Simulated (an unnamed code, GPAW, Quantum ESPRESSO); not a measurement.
# Monolayer T-Tl2O: surface electronic structure

Wanted: the bands by layer, the work function or ionisation potential, and valence spectra of monolayer T-Tl2O. Spin–orbit coupling is left out of the bands unless a step names it.

Main program and level: unnamed code, Quantum ESPRESSO 7.5 and GPAW 26.7.0; DFT, LDA, plane-wave PAW, default files, scalar-relativistic, in the first sound run; inputs show where later runs differ.

Most raw output is cut from this account.

## (1) Starting point

Symmetry: C2/m, No. 12, monoclinic system. Conventional cell: a = 6.132 Å, b = 3.546 Å, c = 13.300 Å, α = 90.00°, β = 98.87°, γ = 90.00°. Nearest to Tl lie 3 O at 2.54 to 2.55 Å. Nearest to Tl lie 3 O at 2.54 Å. O has 6 Tl at 2.54 to 2.55 Å nearest. Farther neighbours and most contacts between anions are not listed.

## (2) The crystal that the slab is cut from

The crystal itself, as given and without relaxation, is the reference for what the surface changes.

Input file input.yaml:

```yaml
crystal:
  lattice:
    - [3.0660860718, -1.7732463181, 0.0]
    - [3.0660860718, 1.7732463181, 0.0]
    - [-2.0510648873, 0.0, 13.1407245881]
  atoms:
    - { symbol: Tl, position: [0.28385081, 0.28385081, 0.86572677] }
    - { symbol: Tl, position: [0.12589373, 0.12589373, 0.36405256] }
    - { symbol: Tl, position: [0.71614919, 0.71614919, 0.13427323] }
    - { symbol: Tl, position: [0.87410627, 0.87410627, 0.63594744] }
    - { symbol: O, position: [0.5784501, 0.5784501, 0.75068327] }
    - { symbol: O, position: [0.4215499, 0.4215499, 0.24931673] }
kpoints:
  mp_grid: { grid: [10, 10, 2] }
scf:
  occupations: { method: fermi_dirac, width: 0.02 }
  n_extra_bands: 12
hamiltonian:
  xc: lda
  pseudopotentials: { kind: paw }
output:
  forces: true
  stress: true
  efg: { contact_densities: true }
  dos:
    projected: true
    de: 0.05
    e_range: [-30, 12]
    nscf_kmesh: { grid: [14, 14, 4] }
```

The run is started by

```
$ dft run input.yaml --threads 4 --pin off --max-ram 12288MiB --backend cpu --events-out ev --progress --plain --runs-dir out
```

Elapsed: 15 s, on 4 threads of Intel Xeon Platinum 8488C (Sapphire Rapids), shared host; peak memory 0.9 GiB; 57 s of CPU time.

This step gave:

| Item | Value |
| --- | --- |
| free energy | -45694.9037 eV |
| Fermi energy | 7.521 eV |
| symmetry operations | 4 |
| pressure | -3.629 GPa |
| gap on the k-mesh | 0.5794 eV |
| zero of energy | valence-band maximum |
| share of occupied states in no projected shell | 0.0016 of the occupied states in the window |

This run's widths, added to any smearing of the DOS itself: Gaussian 0.15 eV, Lorentzian 0.2 eV plus 0.08 an eV of depth. The intensity by binding energy, zero at the valence-band maximum; values in % of the maximum within 13 eV:

| binding energy (eV) | 21.2 eV | 40.8 eV | 900 eV | 1486.7 eV | 9251.7 eV |
| --- | --- | --- | --- | --- | --- |
| -1 | 1.95 | 0.473 | 0.308 | 0.289 | 0.375 |
| 0 | 18.2 | 2.44 | 0.883 | 0.735 | 1.64 |
| 1 | 53.0 | 6.77 | 1.84 | 1.46 | 3.25 |
| 2 | 56.6 | 7.50 | 1.79 | 1.41 | 2.49 |
| 3 | 14.9 | 2.40 | 1.14 | 1.02 | 1.72 |
| 4 | 14.3 | 2.44 | 1.97 | 1.79 | 3.96 |
| 5 | 20.2 | 3.54 | 3.17 | 2.83 | 6.02 |
| 6 | 12.7 | 3.23 | 3.32 | 3.05 | 5.46 |
| 7 | 3.14 | 3.39 | 3.42 | 3.35 | 3.95 |
| 8 | 1.03 | 6.70 | 6.71 | 6.68 | 6.83 |
| 9 | - | 22.7 | 22.7 | 22.7 | 22.7 |
| 10 | - | 99.2 | 99.2 | 99.2 | 99.2 |
| 11 | - | 26.6 | 26.6 | 26.6 | 26.6 |
| 12 | - | 7.30 | 7.38 | 7.32 | 7.31 |
| 13 | - | 3.32 | 3.47 | 3.37 | 3.34 |
| 14 | - | 1.97 | 2.27 | 2.08 | 1.99 |
| 15 | - | 1.55 | 2.33 | 1.82 | 1.59 |
| 16 | - | 2.09 | 4.77 | 3.05 | 2.22 |
| 17 | - | 1.46 | 3.28 | 2.11 | 1.56 |
| 18 | - | 0.719 | 1.27 | 0.914 | 0.751 |

Recipe: projected DOS times atomic cross section and asymmetry factor (linear light, 0° from the polarisation), occupied states only, Fermi edge at 300 K, a Lorentzian width of 0.2 eV growing by 0.08 eV per eV of binding energy, and a resolution of 0.15 eV. Curves are cut 10 eV under the photon energy, above any shell that the free atom's threshold puts out of reach, or at the lower edge of the window: 8.9 eV at 21.2 eV, 18.1 eV at 40.8 eV, 18.1 eV at 900 eV, 18.1 eV at 1486.7 eV and 18.1 eV at 9251.7 eV. Matrix elements of the solid and inelastic losses aren't modelled, nor non-dipole terms, which matter above 3 keV.

Share of each shell in the spectrum's area (%), by photon energy:

| shell | 21.2 eV | 40.8 eV | 900 eV | 1486.7 eV | 9251.7 eV |
| --- | --- | --- | --- | --- | --- |
| Tl 6s | 4.4 | 0.0 | 2.6 | 2.4 | 8.8 |
| Tl 6p | 11.4 | 0.4 | 0.6 | 0.7 | 2.0 |
| Tl 5d | 0.0 | 85.4 | 90.1 | 93.5 | 87.7 |
| O 2s | 0.0 | 1.5 | 5.8 | 3.2 | 1.4 |
| O 2p | 84.2 | 12.6 | 1.0 | 0.3 | 0.0 |

At this lattice the functional leaves a pressure of -3.6 GPa, which narrows the bands against the functional's own equilibrium.

## (3) Relaxing the atoms

System of this step: Tl2O. The cell holds 3 atoms: 2 Tl and 1 O. Its edges and angles: a = 3.542 Å, b = 3.546 Å, c = 18.019 Å, α = 90.0°, β = 90.0°, γ = 120.0°. It derives from Tl2O. How the cell was made: sheets cut from a layered crystal; 1 sheet. Regions: L1, 1 atom (1 Tl); L2, 1 atom (1 O); L3, 1 atom (1 Tl). Vacuum lies along c.

The cut or typed positions aren't at rest, and spectra shift with geometry, so the relaxation comes first. A dispersion term is on. Its parameters are those fitted for PBE, a rough choice beside LDA, which binds strongly by itself.

Input file input.yaml:

```yaml
crystal:
  lattice:
    - [3.541932566, 0.0, 0.0]
    - [-1.775529288, 3.070033512, 0.0]
    - [0.0, 0.0, 18.0194668916]
  atoms:
    - { symbol: Tl, position: [0.008253715, 0.004126858, 0.583783469] }
    - { symbol: O, position: [0.676318836, 0.338159418, 0.500112184] }
    - { symbol: Tl, position: [0.342476013, 0.671238007, 0.416216531] }
kpoints:
  mp_grid: { grid: [8, 8, 1] }
scf:
  occupations: { method: fermi_dirac, width: 0.02 }
  n_extra_bands: 8
hamiltonian:
  xc: lda
  pseudopotentials: { kind: paw }
  dispersion: d3bj
output:
  forces: true
  write_potential: true
  volumetric_format: []
relax:
  f_tol: 0.03
  max_steps: 45
  cell: { fix: [c, alpha, beta] }
```

The job ended after 18 s (4 threads; peak memory 0.53 GiB; 66 s of CPU time).

Step by step:

| step | energy less that of the first step (eV) | largest force component (eV/Å) | pressure (GPa) | volume (Å³) |
| --- | --- | --- | --- | --- |
| 1 | 0.0000 | 0.4268 | -1.58 | 195.94 |
| 2 | 0.0003 | 1.1041 | 1.52 | 182.11 |
| 3 | -0.0760 | 0.1167 | -0.86 | 189.21 |
| 4 | -0.1237 | 0.0271 | -0.19 | 180.02 |
| 5 | -0.1315 | 0.0112 | 0.04 | 175.15 |
| 6 | -0.1312 | 0.0004 | 0.02 | 175.87 |
| 7* | -0.1243 | 0.0012 | -0.05 | 175.87 |
| 8 | -0.1249 | 0.0008 | 0.00 | 175.18 |
| 9* | -0.1244 | 0.0010 | -0.01 | 175.18 |

Relaxation steps marked * repeat the geometry before them on a plane-wave basis chosen anew for their cell, so energy and pressure can jump there. Relaxation step 2 was tried and not accepted.

Forces are held to the 2 operations that the run works with; a distortion that breaks them can't arise in this run.

| cell as run | before | after | change |
| --- | --- | --- | --- |
| a (Å) | 3.542 | 3.350 | -5.4 % |
| b (Å) | 3.546 | 3.351 | -5.5 % |
| γ (°) | 120.04 | 120.00 | -0.0 % |

The atoms that moved most (Å, along periodic axes as changes of fractional coordinates times the final cell, across vacuum about the mean position):

| atom | dx | dy | dz | length |
| --- | --- | --- | --- | --- |
| Tl1 | 0.002 | 0.001 | 0.023 | 0.023 |
| Tl3 | 0.000 | 0.000 | -0.021 | 0.021 |

Final coordinates:

```xyz
3
Lattice="3.3505 0.0024 0.0000 -1.6774 2.9004 0.0000 0.0000 0.0000 18.0195" Properties=species:S:1:pos:R:3
Tl    0.0227    0.0131   10.5422
O     1.6972    0.9816    9.0104
Tl    0.0211    1.9475    7.4786
```

Numbers from this step:

* free energy: -22847.8985 eV
* Fermi energy: 0.1566 eV
* symmetry operations: 2
* pressure: -0.006259 GPa
* gap on the k-mesh: 0.5520 eV
* ionisation potential, upper face: 5.147 eV
* upper vacuum level less the lowest empty level (Kohn–Sham affinity): 4.595 eV
* ionisation potential, lower face: 5.147 eV

The relaxation ends with a largest force component of 9.8e-4 eV/Å.

(Part 1 of 3 ends here.)

[Logs are printed without paths, hosts, clocks, repeated set-up lines and the standing remarks that a program may print on its own settings, such as how far it seeks lower states.]

[Hosts, paths, dates, database ids (printed as entryN), source tags and the programs' standing remarks are cut or masked in the printed files.]

[Maps of the electrostatic potential energy from the unnamed code leave out the sawtooth potential of an applied field or a dipole correction, so their vacuum need not be flat; work functions include it.]
